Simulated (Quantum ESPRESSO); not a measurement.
# Energy-loss spectra of ZnS at finite momentum

What would EELS show for ZnS at finite q? The cell comes from an older database entry, whose edges can differ from later determinations, mostly by under a per cent.

Main program and level: Quantum ESPRESSO 7.5; DFT, PBE, plane waves with norm-conserving potentials (PseudoDojo), scalar-relativistic, Liouville-Lanczos linear response at finite momentum transfer.

The database entry behind the starting cell differs from later determinations by our own check (about 0.1 % short), so it need not match the best structure at ambient conditions.

**1. The structure**

Symmetry: F-43m, No. 216, cubic system. Conventional cell: a = 5.404 Å, b = 5.404 Å, c = 5.404 Å, α = 90.00°, β = 90.00°, γ = 90.00°. Nearest to Zn lie 4 S at 2.34 Å. Nearest to S lie 4 Zn at 2.34 Å. Farther neighbours and most contacts between anions are not listed.

**2. Ground state**

First the ground state: is it a metal or has it a gap?

This step: DFT, PBE, plane waves with norm-conserving potentials (PseudoDojo), scalar-relativistic, ground state (Quantum ESPRESSO 7.5).

scf.in reads:

```
&control
  calculation = 'scf'
  prefix = 'x'
  outdir = './tmp'
  pseudo_dir = './'
  verbosity = 'high'
/
&system
  ibrav = 0
  nat = 2
  ntyp = 2
  ecutwfc = 90
  occupations = 'smearing'
  smearing = 'fd'
  degauss = 0.003675
  nbnd = 17
/
&electrons
  conv_thr = 1e-09
  electron_maxstep = 100
/
ATOMIC_SPECIES
  Zn 1.0 Zn.upf
  S 1.0 S.upf
CELL_PARAMETERS angstrom
  0.000000000000 2.702000000000 2.702000000000
  2.702000000000 0.000000000000 2.702000000000
  2.702000000000 2.702000000000 0.000000000000
ATOMIC_POSITIONS crystal
  Zn 0.750000000000 0.750000000000 0.750000000000
  S 0.000000000000 0.000000000000 0.000000000000
K_POINTS automatic
  7 7 7 0 0 0
```

On the command line:

```sh
$ mpirun -n 4 pw.x -nk 4 -in scf.in
```

The log of the run:

```text
for quantum simulation of materials; please cite

     using ibrav=0 with symmetry is DISCOURAGED, use correct ibrav instead

     G-vector sticks info
     --------------------
     sticks:   dense  smooth     PW     G-vecs:    dense   smooth      PW
     Sum        1285    1285    379                30731    30731    4909

     Using Slab Decomposition

     bravais-lattice index     =            0
     lattice parameter (alat)  =       7.2210  a.u.
[...]
hartree contribution      =     184.58986119 Ry
     xc contribution           =     -51.33543603 Ry
     ewald contribution        =    -214.59531280 Ry

     convergence has been achieved in   8 iterations

     XML data file, charge density, pseudopotentials, collected wavefunctions

                                        0.00s GPU  (     163 calls)

=------------------------------------------------------------------------------=
   JOB DONE.
=------------------------------------------------------------------------------=
[key lines of the parts left out:]
!    total energy              =    -440.27712721 Ry
the Fermi energy is     8.3666 ev
```

The job ended after 6.7 s (4 MPI ranks of Arm Neoverse V1, shared host; peak memory 0.08 GiB).

Numbers from this step:

* total energy: -440.3 Ry
* gap on the k-mesh: 2.113 eV
* direct gap on the mesh: 2.113 eV

There is a gap, 2.11 eV on this mesh (points off the mesh can give less).

**3. Ground state with the final occupations**

With the gap or the metal settled, the ground state is repeated with the fitting occupations, and the later steps take its density.

scf.in, as its differences from that of step 2:

```diff
@@ -12,6 +12,3 @@
   ecutwfc = 90
-  occupations = 'smearing'
-  smearing = 'fd'
-  degauss = 0.003675
-  nbnd = 17
+  occupations = 'fixed'
 /
```

On the command line:

```sh
$ mpirun -n 4 pw.x -nk 4 -in scf.in
```

The log of the run:

```text
[banner, memory and clock lines left out]

     using ibrav=0 with symmetry is DISCOURAGED, use correct ibrav instead

     G-vector sticks info

     bravais-lattice index     =            0
     lattice parameter (alat)  =       7.2210  a.u.
     unit-cell volume          =     266.2457 (a.u.)^3
     number of atoms/cell      =            2
     number of atomic types    =            2
     number of electrons       =        26.00
     number of Kohn-Sham states=           13
[...]
!    total energy              =    -440.27712721 Ry
     estimated scf accuracy    <          8.4E-10 Ry

     The total energy is the sum of the following terms:
     one-electron contribution =    -358.93615028 Ry
     hartree contribution      =     184.58977505 Ry
     xc contribution           =     -51.33543918 Ry
     ewald contribution        =    -214.59531280 Ry

     convergence has been achieved in   9 iterations

     XML data file, charge density, pseudopotentials, collected wavefunctions

                                        0.00s GPU  (     191 calls)
```

It took 6.3 s on 4 MPI ranks; peak memory 0.07 GiB.

**4. Loss function, TDDFT**

At finite momentum transfer the loss function −Im 1/ε shows plasmons and single-particle transitions.

This step: DFT, PBE, plane waves with norm-conserving potentials (PseudoDojo), scalar-relativistic, Liouville-Lanczos linear response at finite momentum transfer (Quantum ESPRESSO 7.5).

eels.in reads:

```
&lr_input
  prefix = 'x'
  outdir = './tmp'
  restart = .false.
/
&lr_control
  calculator = 'lanczos'
  itermax = 300
  q1 = 0.18245
  q2 = 0.0
  q3 = 0.0
  approximation = 'TDDFT'
  pseudo_hermitian = .true.
/
```

spectrum.in reads:

```
&lr_input
  prefix = 'x'
  outdir = './tmp'
  eels = .true.
  itermax0 = 300
  itermax = 20000
  extrapolation = 'osc'
  epsil = 0.02205
  units = 1
  start = 0.0
  end = 40
  increment = 0.08
/
```

On the command line:

```sh
$ mpirun -n 4 turbo_eels.x -nk 4 -in eels.in
$ turbo_spectrum.x -in spectrum.in
```

The log of the run:

```text
[banner, memory and clock lines left out]

     IMPORTANT: XC functional enforced from input :
     Exchange-correlation= PBE
                           (   1   4   3   4   0   0   0)
     Any further DFT definition will be discarded

     G-vector sticks info

     I. Timrov, N. Vast, R. Gebauer, and S. Baroni,
     Electron energy loss and inelastic x-ray scattering cross sections
     from time-dependent density-functional perturbation theory
     Phys. Rev. B 88, 064301 (2013); ibid. 91, 139901 (2015).

     I. Timrov, N. Vast, R. Gebauer, and S. Baroni,
     to time-dependent density-functional perturbation theory
     Comp. Phys. Commun. 196, 460 (2015).

     O. Motornyi, N. Vast, I. Timrov, O. Baseggio, S. Baroni, and A. Dal Corso
     Electron energy loss spectroscopy of bulk gold with ultrasoft
     pseudopotentials and the Liouville-Lanczos method
     Phys. Rev. B  102, 035156 (2020).

     Using the TDDFT approximation

     Transferred momentum: q = (   0.18245   0.00000   0.00000  ) in units 2*pi/a

     G-vector sticks info

     bravais-lattice index     =            0
     lattice parameter (alat)  =       7.2210  a.u.
     unit-cell volume          =     266.2457 (a.u.)^3
     number of atoms/cell      =            2
     number of atomic types    =            2
     number of electrons       =        26.00
     number of Kohn-Sham states=           13
     kinetic-energy cutoff     =      90.0000  Ry
     charge density cutoff     =     360.0000  Ry
     Exchange-correlation= PBE
                           (   1   4   3   4   0   0   0)

     celldm(1)=   7.221031  celldm(2)=   0.000000  celldm(3)=   0.000000
     celldm(4)=   0.000000  celldm(5)=   0.000000  celldm(6)=   0.000000

     crystal axes: (cart. coord. in units of alat)
               a(1) = (   0.000000   0.707107   0.707107 )
               a(2) = (   0.707107   0.000000   0.707107 )
               a(3) = (   0.707107   0.707107   0.000000 )

     reciprocal axes: (cart. coord. in units 2 pi/alat)
               b(1) = ( -0.707107  0.707107  0.707107 )
               b(2) = (  0.707107 -0.707107  0.707107 )
               b(3) = (  0.707107  0.707107 -0.707107 )

     ./Zn.upf
     Pseudo is Norm-conserving + core correction, Zval = 20.0
     Generated using ONCVPSP code by D. R. Hamann
     Using radial grid of 1326 points,  6 beta functions with:
                l(1) =   0
                l(2) =   0
                l(3) =   1
                l(4) =   1
                l(5) =   2
                l(6) =   2

     ./S.upf
     Pseudo is Norm-conserving + core correction, Zval =  6.0
     Generated using ONCVPSP code by D. R. Hamann
     Using radial grid of 1146 points,  6 beta functions with:
                l(1) =   0
                l(2) =   0
                l(3) =   1
                l(4) =   1
                l(5) =   2
                l(6) =   2

     atomic species   valence    mass     pseudopotential
     Zn               20.00     1.00000     Zn( 1.00)
     S                 6.00     1.00000     S ( 1.00)

     24 Sym. Ops. (no inversion) found

   Cartesian axes

     site n.     atom                  positions (alat units)
         1        Zn     tau(   1) = (   1.0606602   1.0606602   1.0606602  )
         2        S      tau(   2) = (   0.0000000   0.0000000   0.0000000  )

     number of k points=   224

     Number of k-points >= 100: set verbosity='high' to print them.

     Dense  grid:    30731 G-vectors     FFT dimensions: (  45,  45,  45)

     The potential is recalculated from file :

     Starting wfcs are   14 atomic wfcs

     Band Structure Calculation
     Davidson diagonalization with overlap

     ethr =  1.00E-11,  avg # of iterations = 12.1

     End of band structure calculation

     Number of k-points >= 100: set verbosity='high' to print the bands.

     highest occupied level (ev):     7.3033

     XML data file, pseudopotentials, collected wavefunctions

     bravais-lattice index     =            0
     lattice parameter (a_0)   =       7.2210  a.u.
     unit-cell volume          =     266.2457 (a.u.)^3
     number of atoms/cell      =            2
     number of atomic types    =            2
     kinetic-energy cut-off    =      90.0000  Ry
     charge density cut-off    =     360.0000  Ry
     Exchange-correlation= PBE
                           (   1   4   3   4   0   0   0)

     celldm(1)=    7.22103  celldm(2)=    0.00000  celldm(3)=    0.00000
     celldm(4)=    0.00000  celldm(5)=    0.00000  celldm(6)=    0.00000

     crystal axes: (cart. coord. in units of a_0)
               a(1) = (  0.0000  0.7071  0.7071 )
               a(2) = (  0.7071  0.0000  0.7071 )
               a(3) = (  0.7071  0.7071  0.0000 )

     reciprocal axes: (cart. coord. in units 2 pi/a_0)
               b(1) = ( -0.7071  0.7071  0.7071 )
               b(2) = (  0.7071 -0.7071  0.7071 )
               b(3) = (  0.7071  0.7071 -0.7071 )

     Atoms inside the unit cell:

   Cartesian axes

     site n.  atom      mass           positions (a_0 units)
        1     Zn      1.0000   tau( 1) = (    1.06066    1.06066    1.06066  )
        2     S       1.0000   tau( 2) = (    0.00000    0.00000    0.00000  )

      4 Sym.Ops. (no q -> -q+G )

                                    s                        frac. trans.

      isym =  1     identity

 cryst.   s( 1) = (     1          0          0      )
                  (     0          1          0      )
                  (     0          0          1      )

 cart.    s( 1) = (  1.0000000 -0.0000000  0.0000000 )
                  ( -0.0000000  1.0000000  0.0000000 )
                  ( -0.0000000  0.0000000  1.0000000 )

 cryst.   s( 2) = (    -1          0          0      )
                  (    -1          0          1      )
                  (    -1          1          0      )

 cart.    s( 2) = (  1.0000000  0.0000000 -0.0000000 )
                  ( -0.0000000 -1.0000000 -0.0000000 )
                  ( -0.0000000 -0.0000000 -1.0000000 )

 cryst.   s( 3) = (    -1          0          0      )
                  (    -1          1          0      )
                  (    -1          0          1      )

 cart.    s( 3) = (  1.0000000 -0.0000000  0.0000000 )
                  ( -0.0000000 -0.0000000 -1.0000000 )
                  ( -0.0000000 -1.0000000 -0.0000000 )

 cryst.   s( 4) = (     1          0          0      )
                  (     0          0          1      )
                  (     0          1          0      )

 cart.    s( 4) = (  1.0000000  0.0000000 -0.0000000 )
                  ( -0.0000000  0.0000000  1.0000000 )
                  ( -0.0000000  1.0000000  0.0000000 )

     G cutoff =  475.4898  (  30731 G-vectors)     FFT grid: ( 45, 45, 45)
     number of k points=   224
                       cart. coord. in units 2pi/a_0
        k(    1) = (   0.0000000   0.0000000   0.0000000), wk =   0.0058309
        k(    2) = (   0.1824500   0.0000000   0.0000000), wk =   0.0000000
        k(    3) = (   0.1010153   0.1010153  -0.1010153), wk =   0.0116618
        k(    4) = (   0.2834653   0.1010153  -0.1010153), wk =   0.0000000
        k(    5) = (   0.2020305   0.2020305  -0.2020305), wk =   0.0116618
        k(    6) = (   0.3844805   0.2020305  -0.2020305), wk =   0.0000000
        k(    7) = (   0.3030458   0.3030458  -0.3030458), wk =   0.0116618
        k(    8) = (   0.4854958   0.3030458  -0.3030458), wk =   0.0000000
        k(    9) = (   0.2020305  -0.0000000   0.0000000), wk =   0.0058309
        k(   10) = (   0.3844805  -0.0000000   0.0000000), wk =   0.0000000
        k(   11) = (   0.3030458   0.1010153  -0.1010153), wk =   0.0116618
        k(   12) = (   0.4854958   0.1010153  -0.1010153), wk =   0.0000000
        k(   13) = (   0.4040610   0.2020305  -0.2020305), wk =   0.0116618
        k(   14) = (   0.5865110   0.2020305  -0.2020305), wk =   0.0000000
        k(   15) = (  -0.2020305  -0.4040610   0.4040610), wk =   0.0116618
        k(   16) = (  -0.0195805  -0.4040610   0.4040610), wk =   0.0000000
[...]
k(  217) = (   0.4040610   0.6060915  -0.0000000), wk =   0.0233236
        k(  218) = (   0.5865110   0.6060915  -0.0000000), wk =   0.0000000
        k(  219) = (   0.6060915   0.0000000  -0.4040610), wk =   0.0233236
        k(  220) = (   0.7885415   0.0000000  -0.4040610), wk =   0.0000000
        k(  221) = (  -0.6060915  -0.0000000  -0.4040610), wk =   0.0233236
        k(  222) = (  -0.4236415  -0.0000000  -0.4040610), wk =   0.0000000
        k(  223) = (  -0.0000000  -0.4040610  -0.6060915), wk =   0.0233236
        k(  224) = (   0.1824500  -0.4040610  -0.6060915), wk =   0.0000000

     ./Zn.upf
     Pseudo is Norm-conserving + core correction, Zval = 20.0
     Generated using ONCVPSP code by D. R. Hamann
     Using radial grid of 1326 points,  6 beta functions with:
                l(1) =   0
                l(2) =   0
                l(3) =   1
                l(4) =   1
                l(5) =   2
                l(6) =   2

     ./S.upf
     Pseudo is Norm-conserving + core correction, Zval =  6.0
     Generated using ONCVPSP code by D. R. Hamann
     Using radial grid of 1146 points,  6 beta functions with:
                l(1) =   0
                l(2) =   0
                l(3) =   1
                l(4) =   1
                l(5) =   2
                l(6) =   2

     LANCZOS LINEAR-RESPONSE SPECTRUM CALCULATION

     Using the pseudo-Hermitian Lanczos algorithm

     Number of Lanczos iterations =    300

     Lanczos iteration:      1
     alpha(00000001)=  0.000000
     beta (00000001)=  0.622234
     gamma(00000001)=  0.622234
     z1=       1  0.000000000000000E+00  0.000000000000000E+00

     Lanczos iteration:      2
     alpha(00000002)=  0.000000
     beta (00000002)= 15.933394
     gamma(00000002)= 15.933394
     z1=       1  0.390522197902674E-01  0.283298901134542E-17

     Lanczos iteration:      3
     alpha(00000003)=  0.000000
     beta (00000003)= 24.294439
     gamma(00000003)= 24.294439
     z1=       1  0.000000000000000E+00  0.000000000000000E+00

     Lanczos iteration:      4
     alpha(00000004)=  0.000000
     beta (00000004)= 29.464856
     gamma(00000004)= 29.464856
     z1=       1 -0.321994358520875E-01 -0.118650820151831E-14

     Lanczos iteration:      5
     alpha(00000005)=  0.000000
     beta (00000005)= 44.661579
     gamma(00000005)= 44.661579
     z1=       1  0.000000000000000E+00  0.000000000000000E+00

     Lanczos iteration:      6
     alpha(00000006)=  0.000000
     beta (00000006)= 53.364817
     gamma(00000006)= 53.364817
     z1=       1  0.269480474403747E-01  0.149517602707517E-14

     Lanczos iteration:      7
     alpha(00000007)=  0.000000
     beta (00000007)= 47.412181
     gamma(00000007)= 47.412181
     z1=       1  0.000000000000000E+00  0.000000000000000E+00

     Lanczos iteration:      8
     alpha(00000008)=  0.000000
     beta (00000008)= 41.060313
     gamma(00000008)= 41.060313
     z1=       1 -0.311168038447987E-01 -0.244906667387069E-14

     Lanczos iteration:      9
     alpha(00000009)=  0.000000
     beta (00000009)= 48.443972
     gamma(00000009)= 48.443972
     z1=       1  0.000000000000000E+00  0.000000000000000E+00

     Lanczos iteration:     10
     alpha(00000010)=  0.000000
     beta (00000010)= 50.915994
     gamma(00000010)= 50.915994
     z1=       1  0.296060526480206E-01  0.275007976342155E-14

[... 280 further cycles ...]
     Lanczos iteration:    291
     alpha(00000291)=  0.000000
     beta (00000291)= 49.111096
     gamma(00000291)= 49.111096
     z1=       1  0.000000000000000E+00  0.000000000000000E+00

     Lanczos iteration:    292
     alpha(00000292)=  0.000000
     beta (00000292)= 49.417210
     gamma(00000292)= 49.417210
     z1=       1 -0.540144995953463E-02 -0.393054967087618E-13

     Lanczos iteration:    293
     alpha(00000293)=  0.000000
     beta (00000293)= 48.993799
     gamma(00000293)= 48.993799
     z1=       1  0.000000000000000E+00  0.000000000000000E+00

     Lanczos iteration:    294
     alpha(00000294)=  0.000000
     beta (00000294)= 49.516270
     gamma(00000294)= 49.516270
     z1=       1  0.534445647996819E-02  0.410844563215903E-13

     Lanczos iteration:    295
     alpha(00000295)=  0.000000
     beta (00000295)= 49.064568
     gamma(00000295)= 49.064568
     z1=       1  0.000000000000000E+00  0.000000000000000E+00

     Lanczos iteration:    296
     alpha(00000296)=  0.000000
     beta (00000296)= 49.479224
     gamma(00000296)= 49.479224
     z1=       1 -0.529966776386024E-02 -0.429052340039643E-13

     Lanczos iteration:    297
     alpha(00000297)=  0.000000
     beta (00000297)= 49.254527
     gamma(00000297)= 49.254527
     z1=       1  0.000000000000000E+00  0.000000000000000E+00

     Lanczos iteration:    298
     alpha(00000298)=  0.000000
     beta (00000298)= 49.635108
     gamma(00000298)= 49.635108
     z1=       1  0.525903221444411E-02  0.446979392145213E-13

     Lanczos iteration:    299
     alpha(00000299)=  0.000000
     beta (00000299)= 49.099487
     gamma(00000299)= 49.099487
     z1=       1  0.000000000000000E+00  0.000000000000000E+00

     Lanczos iteration:    300
     alpha(00000300)=  0.000000
     beta (00000300)= 49.543670
     gamma(00000300)= 49.543670
     z1=       1 -0.521188243654535E-02 -0.463942048535939E-13
     End of Lanczos iterations

     Finished linear response calculation...

                                        0.00s GPU  (     150 calls)
                                        0.00s GPU  (    4200 calls)

     US routines

     EELS routines
                                        0.00s GPU  (     150 calls)
```

Elapsed: 7.5 min, on 4 MPI ranks; peak memory 0.31 GiB; 30 min of CPU time.

Numbers from this step:

| Quantity | Value |
| --- | --- |
| f-sum rule violated by | 70.82 % |
| centre of weight of the strongest loss peak in the window | 18.40 eV |

(Continued in part 2 of 2.)

[Machine, clock, banner and «Message from routine» lines are left out of the logs.]

[Logs are printed without paths, hosts, clocks, repeated set-up lines and the standing remarks that a program may print on its own settings, such as how far it seeks lower states.]

[Hosts, paths, dates, database ids (printed as entryN), source tags and the programs' standing remarks are cut or masked in the printed files.]
